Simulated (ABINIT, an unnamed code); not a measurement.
# A GW chain in ABINIT: AlCl3 (C2/m), part 3 of 3

How does a plane-wave GW calculation on AlCl3 (C2/m) run from the first input to the gap?

ABINIT 10.8.3; PBEsol and many-body steps on it, plane waves. Known limits of the many-body steps: not at the basis limit; coarse k mesh.

So far. Step 4 (Empty states on the mesh, 2×2×2 mesh, 605 bands): On this mesh the gap is 5.152 eV. Step 5 (Screening, 2×2×2 mesh, 551 bands, screening to 217.7 eV): Local fields lower ε∞ by 21 %. On a Γ-centred mesh this coarse the value itself is usually too large, while a short band sum pulls it down.

**6. Self-energy, 2×2×2 mesh, 551 bands, screening to 217.7 eV**

The self-energy is evaluated for the states that the input lists, and the levels follow from it, in one-shot runs by the linearised quasiparticle equation.

This step: G0W0 on PBEsol, plane waves, norm-conserving pseudopotentials.

Input file run.abi:

```
acell 3*1.0 Angstrom
rprim 
  2.957000000000 -5.117000000000 0.000000000000
  2.957000000000 5.117000000000 0.000000000000
  -1.925331082300 0.000000000000 5.838750227900
ntypat 2
znucl 13 17
natom 8
typat 1 1 2 2 2 2 2 2
xred 
  0.833800000000 0.166200000000 0.000000000000
  0.166200000000 0.833800000000 0.000000000000
  0.069510000000 0.426890000000 0.775200000000
  0.573110000000 0.930490000000 0.224800000000
  0.930490000000 0.573110000000 0.224800000000
  0.426890000000 0.069510000000 0.775200000000
  0.214700000000 0.214700000000 0.226300000000
  0.785300000000 0.785300000000 0.773700000000
pp_dirpath "pseudos"
pseudos "Al.upf, Cl.upf"
ecut 25
ngkpt 2 2 2
nshiftk 1
shiftk 0 0 0
kptopt 1
chksymbreak 0
istwfk *1
occopt 1
irdwfk 1
optdriver 4
nband 551
gwcalctyp 0
ecutsigx 25
symsigma 1
nkptgw 3
kptgw 
  0.5000000000 0.5000000000 0.0000000000
  0.5000000000 0.0000000000 0.5000000000
  0.0000000000 0.0000000000 0.0000000000
bdgw 
  23 26
  23 26
  23 26
ecuteps 8
irdscr 1
ppmodel 1
indata_prefix "in"
outdata_prefix "out"
tmpdata_prefix "tmp"
```

Command:

```sh
> OMP_NUM_THREADS=1 mpirun -n 4 abinit run.abi > log
```

Numbers of over 12 decimals in the logs are rounded to 6 here.

The program printed:

```text
.Version 10.8.3 of ABINIT. v10.8.2 released Aug 2026.

 Symmetries : space group C2/m (# 12); Bravais mC (1-face-center monocl.)
[... echo of the input left out ...]
== DATASET  1 ==================================================================
-   mpi_nproc: 4, omp_nthreads: 1 (-1 if OMP is not activated)

--- !DatasetInfo
iteration_state: {dtset: 1, }
dimensions: {natom: 8, nkpt: 6, mband: 551, nsppol: 1, nspinor: 1, nspden: 1, mpw: 7136, }
cutoff_energies: {ecut:  25.0, pawecutdg:  -1.0, }
electrons: {nelect:   4.80000000E+01, charge:   0.00000000E+00, occopt:   1.00000000E+00, tsmear:   1.00000000E-02, }

 SIGMA: Calculation of the GW corrections

 Based on a program developped by R.W. Godby, V. Olevano, G. Onida, and L. Reining.
 Incorporated in ABINIT by V. Olevano, G.-M. Rignanese, and M. Torrent.
.Using double precision arithmetic ; gwpc =  8

[... cell and pseudopotentials left out ...]
--------------------------------------------------------------------------------

 ==== K-mesh for the wavefunctions ====
 Number of points in the irreducible wedge :     6
[... list of points left out ...]
 Together with  4 symmetry operations and time-reversal symmetry
 yields     8 points in the full Brillouin Zone.

 ==== Q-mesh for screening function ====
 Number of points in the irreducible wedge :     6
[... list of points left out ...]
 Together with  4 symmetry operations and time-reversal symmetry
 yields     8 points in the full Brillouin Zone.

 vcoul_init : cutoff-mode = AUXILIARY_FUNCTION
 q-points for optical limit:   1
     1)      0.000010    0.000020    0.000030
 setmesh: FFT mesh size selected  =    45x   45x   50
          total number of points  =       101250

 Number of electrons calculated from density =   48.0000; Expected =   48.0000
 average of density, n =  0.040256
 r_s =    1.8101
 omega_plasma =   19.3539 [eV]

 === KS Band Gaps ===
  >>>> For spin  1
   Minimum direct gap =   5.2294 [eV], located at k-point      :   0.5000  0.5000  0.0000
   Fundamental gap    =   5.1514 [eV], Top of valence bands at :   0.5000  0.5000  0.0000
                                       Bottom of conduction at :   0.5000  0.0000  0.5000
 SIGMA fundamental parameters:
 PLASMON POLE MODEL  1
 number of plane-waves for SigmaX                 7133
 number of plane-waves for SigmaC and W           1289
 number of plane-waves for wavefunctions          7133
 number of bands                                   551
 number of independent spin polarizations            1
 number of spinorial components                      1
 number of k-points in IBZ                           6
 number of q-points in IBZ                           6
 number of symmetry operations                       4
 number of k-points in BZ                            8
 number of q-points in BZ                            8
 number of frequencies for dSigma/dE                 9
 frequency step for dSigma/dE [eV]                0.25
 number of omega for Sigma on real axis              0
 max omega for Sigma on real axis  [eV]           0.00
 zcut for avoiding poles [eV]                     0.10

 EPSILON^-1 parameters (SCR file):
 dimension of the eps^-1 matrix on file           1289
 dimension of the eps^-1 matrix used              1289
 number of plane-waves for wavefunctions          7133
 number of bands                                   551
 number of q-points in IBZ                           6
 number of frequencies                               2
 number of real frequencies                          1
 number of imag frequencies                          1

 matrix elements of self-energy operator (all in [eV])

 Perturbative Calculation

--- !SelfEnergy_ee
iteration_state: {dtset: 1, }
kpoint     : [   0.500,    0.500,    0.000, ]
spin       : 1
KS_gap     :    5.229
QP_gap     :    7.993
Delta_QP_KS:    2.764
data: !SigmaeeData |
     Band     E0 <VxcDFT>   SigX SigC(E0)      Z dSigC/dE  Sig(E)    E-E0       E
       23   0.539 -14.505 -18.603   2.034   0.803  -0.245 -16.163  -1.658  -1.119
       24   0.897 -14.768 -18.800   2.005   0.803  -0.245 -16.397  -1.629  -0.732
       25   6.126 -10.787  -6.132  -3.298   0.836  -0.196  -9.652   1.135   7.261
       26   6.995 -11.841  -6.774  -3.580   0.827  -0.209 -10.612   1.229   8.224

--- !SelfEnergy_ee
iteration_state: {dtset: 1, }
kpoint     : [   0.500,    0.000,    0.500, ]
spin       : 1
KS_gap     :    5.340
QP_gap     :    8.118
Delta_QP_KS:    2.778
data: !SigmaeeData |
     Band     E0 <VxcDFT>   SigX SigC(E0)      Z dSigC/dE  Sig(E)    E-E0       E
       23   0.539 -14.343 -18.529   2.094   0.802  -0.246 -16.021  -1.678  -1.139
       24   0.708 -14.606 -18.668   2.018   0.804  -0.244 -16.249  -1.643  -0.935
       25   6.048 -10.719  -6.073  -3.290   0.836  -0.196  -9.584   1.135   7.183
       26   6.937 -11.777  -6.718  -3.573   0.827  -0.209 -10.548   1.228   8.165

--- !SelfEnergy_ee
iteration_state: {dtset: 1, }
kpoint     : [   0.000,    0.000,    0.000, ]
spin       : 1
KS_gap     :    5.552
QP_gap     :    8.175
Delta_QP_KS:    2.623
data: !SigmaeeData |
     Band     E0 <VxcDFT>   SigX SigC(E0)      Z dSigC/dE  Sig(E)    E-E0       E
       23   0.676 -14.766 -18.689   1.926   0.805  -0.242 -16.373  -1.607  -0.931
       24   0.710 -14.700 -18.689   1.974   0.804  -0.244 -16.319  -1.619  -0.909
       25   6.262 -10.660  -5.908  -3.553   0.837  -0.195  -9.657   1.004   7.266
       26   6.389 -11.203  -6.350  -3.391   0.832  -0.202  -9.986   1.217   7.606

== END DATASET(S) ==============================================================
================================================================================

 -outvars: echo values of variables after computation  --------
           etotal      0.0000000000E+00
            nband         551
             nkpt           6
          spgroup          12
 [... the other variables as echoed above ...]

 Calculation completed.
```

Numbers from this step:

```yaml
g0w0_gap_on_the_points_computed: 7.915 eV
starting_gap_on_the_mesh: 5.152 eV
k_of_the_valence_top: 0.5, 0.5, 0
k_of_the_conduction_bottom: 0.5, 0, 0.5
z_at_the_valence_top: 0.803
z_at_the_conduction_bottom: 0.836
least_direct_g0w0_gap_on_the_computed_points: 7.993 eV
```

The gap on the mesh goes from 5.15 eV to 7.92 eV, a correction of +2.76 eV.

Limits: finite bands, cutoff and mesh; coarse k mesh. v1 is the top filled band, c1 the lowest empty one. Levels before and after the correction, in eV, zero at the valence-band top of each column:

|  | conduction bottom | valence top |
| --- | --- | --- |
| Kohn-Sham | 5.15 | 0.00 |
| G0W0 | 7.92 | 0.00 |

```csv
,level,energy (eV)
Kohn-Sham,(0.5 0.5 0) v2,-0.358
Kohn-Sham,(0.5 0.5 0) v1,0.000
Kohn-Sham,(0.5 0.5 0) c1,5.229
Kohn-Sham,(0.5 0.5 0) c2,6.098
Kohn-Sham,(0.5 0 0.5) v2,-0.357
Kohn-Sham,(0.5 0 0.5) v1,-0.188
Kohn-Sham,(0.5 0 0.5) c1,5.152
Kohn-Sham,(0.5 0 0.5) c2,6.040
G0W0,(0.5 0.5 0) v2,-0.387
G0W0,(0.5 0.5 0) v1,0.000
G0W0,(0.5 0.5 0) c1,7.993
G0W0,(0.5 0.5 0) c2,8.956
G0W0,(0.5 0 0.5) v2,-0.407
G0W0,(0.5 0 0.5) v1,-0.203
G0W0,(0.5 0 0.5) c1,7.915
G0W0,(0.5 0 0.5) c2,8.897
```

**8. Outcome**

| Quantity | Value |
| --- | --- |
| PBEsol gap | 5.15 eV, indirect |
| G0W0 gap on the mesh | 7.92 eV |
| GW settings | 2×2×2 mesh, 551 bands, screening to 217.7 eV, Godby-Needs plasmon pole |
| known limits | not at the basis limit; coarse k mesh |

In words: G0W0 moves the gap on the mesh from 5.15 eV to 7.92 eV (+2.76 eV), with Z of 0.80 and 0.84 at the edges. Local fields lower the RPA ε∞ on this mesh from 3.67 to 2.91; a Γ-centred mesh this coarse tends to raise both, most where the direct gap is narrow, while a short band sum lowers them. Only 3 of the mesh's irreducible points were corrected, so a valley elsewhere could overtake. Bands and cutoff are finite, so the gap is not at the basis limit. The miss can reach some tenths of an eV and take either sign; the mesh is an error of its own. In the G0W0 run levels were corrected at 3 k points alone, so a gap called «on the mesh» is the least over those, and an edge elsewhere would be missed. The 2×2×2 mesh is coarse for this cell, which bears on the long-range parts of exchange and screening.

[Paths, hosts, dates, memory and timing lines, banners, echoed tables and standing remarks are left out of the program output.]

[Logs are printed without paths, hosts, clocks, repeated set-up lines and the standing remarks that a program may print on its own settings, such as how far it seeks lower states.]

[Runs of the session that timed out or met a known fault of the program may be left out.]

[Hosts, paths, dates, database ids (printed as entryN), source tags and the programs' standing remarks are cut or masked in the printed files.]

[G0W0 gaps are taken among the corrected bands and points alone; a level outside them can change the order at an edge.]

[Where the unnamed code stands beside ABINIT at settings called matched, ABINIT's density can come from a denser mesh and the files from another edition; pairs whose starting gaps differed by over 0.03 eV were left out, so agreement reads better than it is.]
